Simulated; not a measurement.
# CsSnI3, mode at q = (-0.5, -0.5, -0.5) of 20.4i cm⁻¹, pattern of space group no. 140: energy from the parent against largest atomic shift, fitted and tested on a withheld row

The database entry behind the starting cell lists a temperature of 500 K, so it need not match the best structure at ambient conditions.

System: CsSnI3, mode at q = (-0.5, -0.5, -0.5) of 20.4i cm⁻¹, pattern of space group no. 140, 2 Cs, 2 Sn and 6 I in the cell. Cell as run: a = 8.678, b = 8.678, c = 8.678 Å, angles 90.0, 60.0, 60.0°, 10 atoms. From the study “What CsSnI3 (Pm-3m) distorts into”.

Method: DFT PBEsol, scalar-relativistic, plane waves, PAW; PAW set soft_1. Settings shared by all rows: cutoff 420 eV, 6×6×6 k-mesh. Of the 3 patterns followed to their end from this parent, this one ends 0.605 meV/atom above the lowest, P4/mbm. Another end point lies within 1 meV/atom; how such a difference moves with mesh and cutoff was not tested. Each path keeps the symmetry of its pattern, so a lower phase may lie along a pattern not tried. Spin-orbit coupling is left out, which can matter for the heavy elements here.

The table, with one value held back:

```
largest atomic shift (Å)  energy from the parent (meV/atom)
                       0                              0.000
                    0.04                             -0.054
                    0.08                                  ?
                    0.14                             -0.645
                    0.22                             -1.508
                    0.32                             -2.864
                    0.45                             -4.493
                     0.6                             -4.831
```

**Question.** Choose a law, fit it, and give the withheld energy from the parent (largest atomic shift = 0.08 Å).

**Law.** Measured from the parent, where it is zero, the energy is expanded in even powers of the amplitude, as for a mode whose two signs are alike. In symbols, E = c2 u² + c4 u⁴ + c6 u⁶, with energy from the parent in meV/atom.

**Fit.** Least squares on 6 rows gives c2 = -34.0564, c4 = 60.2694 and c6 = -8.17916.

```csv
largest atomic shift (Å),computed,fit,computed − fit
0.04,-0.054,-0.0543,0.0003
0.14,-0.645,-0.6444,-0.0006
0.22,-1.508,-1.5081,0.0001
0.32,-2.864,-2.8642,0.0002
0.45,-4.493,-4.4929,-0.0001
0.6,-4.831,-4.8310,0.0000
```

The quadratic term is negative, so the parent is unstable along this mode; the fit's minimum lies at u = 0.549 Å, 5.01 meV/atom down.

**Prediction.** At largest atomic shift = 0.08 Å the law predicts -0.2155 meV/atom. The computed value is -0.216 meV/atom, within one unit of its last digit of the prediction. The row lies between fitted rows, so this is an interpolation. The miss is of the size of the rounding of the printed values.

Wall times in the study that this comes from, which may hold more runs than are used here (PBEsol, CsSnI3, cutoff 420 eV), all on 4 threads of Arm Neoverse V2, shared host:

| run | atoms | k-mesh | q-mesh | runs | wall time |
| --- | --- | --- | --- | --- | --- |
| SCF | 5 | 4×4×4 | – | 1 | 2 s |
| cell relaxation | 5 | 6×6×6 | – | 2 | 14 to 16 s each |
| DFPT phonons | 5 | 6×6×6 | – | 1 | 91 s |
| DFPT phonons | 5 | 6×6×6 | 2×2×2 | 3 | 7.6 to 8.7 min each |
| SCF | 5 | 6×6×6 | – | 2 | 3.7 to 4.5 s each |
| SCF | 10 | 6×4×4 | – | 8 | 16 to 23 s each |
| cell relaxation | 10 | 6×4×4 | – | 1 | 1.9 min |
| cell relaxation | 10 | 4×4×6 | – | 1 | 43 s |
| DFPT phonons | 10 | 4×4×6 | – | 1 | 19 min |
| SCF | 10 | 6×6×6 | – | 8 | 9.7 to 20 s each |

[Logs are printed without paths, hosts, clocks, repeated set-up lines and the standing remarks that a program may print on its own settings, such as how far it seeks lower states.]

[Hosts, paths, dates, database ids (printed as entryN), source tags and the programs' standing remarks are cut or masked in the printed files.]
